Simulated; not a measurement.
```cif
data_cec
_symmetry_space_group_name_H-M 'Fm-3m'
_symmetry_Int_Tables_number 225
_cell_length_a 5.1255
_cell_length_b 5.1255
_cell_length_c 5.1255
_cell_angle_alpha 90.000
_cell_angle_beta 90.000
_cell_angle_gamma 90.000
_cell_volume 134.65
loop_
_atom_site_label
_atom_site_type_symbol
_atom_site_symmetry_multiplicity
_atom_site_Wyckoff_symbol
_atom_site_fract_x
_atom_site_fract_y
_atom_site_fract_z
_atom_site_occupancy
Ce1 Ce 4 a 0.00000 0.00000 0.00000 1
C1 C 4 b 0.50000 0.00000 0.00000 1
_calc_subject 'CeC (Fm-3m): from the cell to its phonons'
_calc_method 'DFT PBEsol, scalar-relativistic, plane waves, PAW'
_calc_program 'unnamed code'
_calc_settings_of_one_run 'cutoff 420 eV, 16×16×16 k-mesh, 4×4×4 q-mesh, Methfessel-Paxton occupations, smearing width 0.2 eV'
_calc_cost '4 runs, 3.6 min in all on 8 threads of Intel Xeon 6975P-C (Granite Rapids), shared host (the runs of this entry)'
_calc_notes 'This run has no spin polarisation, although Ce can carry a moment. The program’s warnings: vibrations at or below zero. With no gap, or one that is small against the smearing, the frequencies hang on the k mesh and the smearing, most of all near Kohn anomalies. The phonon runs are without spin polarisation, although Ce often carries a moment. The 4f shell is treated without a U, so valence and screening may be off. Spin-orbit coupling is left out, which can matter for the heavy elements here. These are harmonic frequencies at zero temperature: anharmonic shifts, linewidths and thermal expansion are left out.'
_calc_space_group_after_relaxation_within_0p01_a 'Fm-3m'
_calc_volume_per_atom '16.8 Å³'
_calc_electronic_character 'no gap on this mesh'
_calc_highest_optical_mode_at_the_zone_centre_no_lo_to_term '108 cm⁻¹'
_calc_lowest_optical_zone_centre_mode '108 cm⁻¹'
_calc_lowest_mode_on_the_q_mesh_acoustic_modes_at_gamma_apart '-213 cm⁻¹'
_calc_highest_frequency_on_the_path_or_at_a_solved_wavevector '448 cm⁻¹'
_calc_imaginary_modes_on_the_4x4x4_q_mesh 'yes'
```

[Logs are printed without paths, hosts, clocks, repeated set-up lines and the standing remarks that a program may print on its own settings, such as how far it seeks lower states.]

[Hosts, paths, dates, database ids (printed as entryN), source tags and the programs' standing remarks are cut or masked in the printed files.]
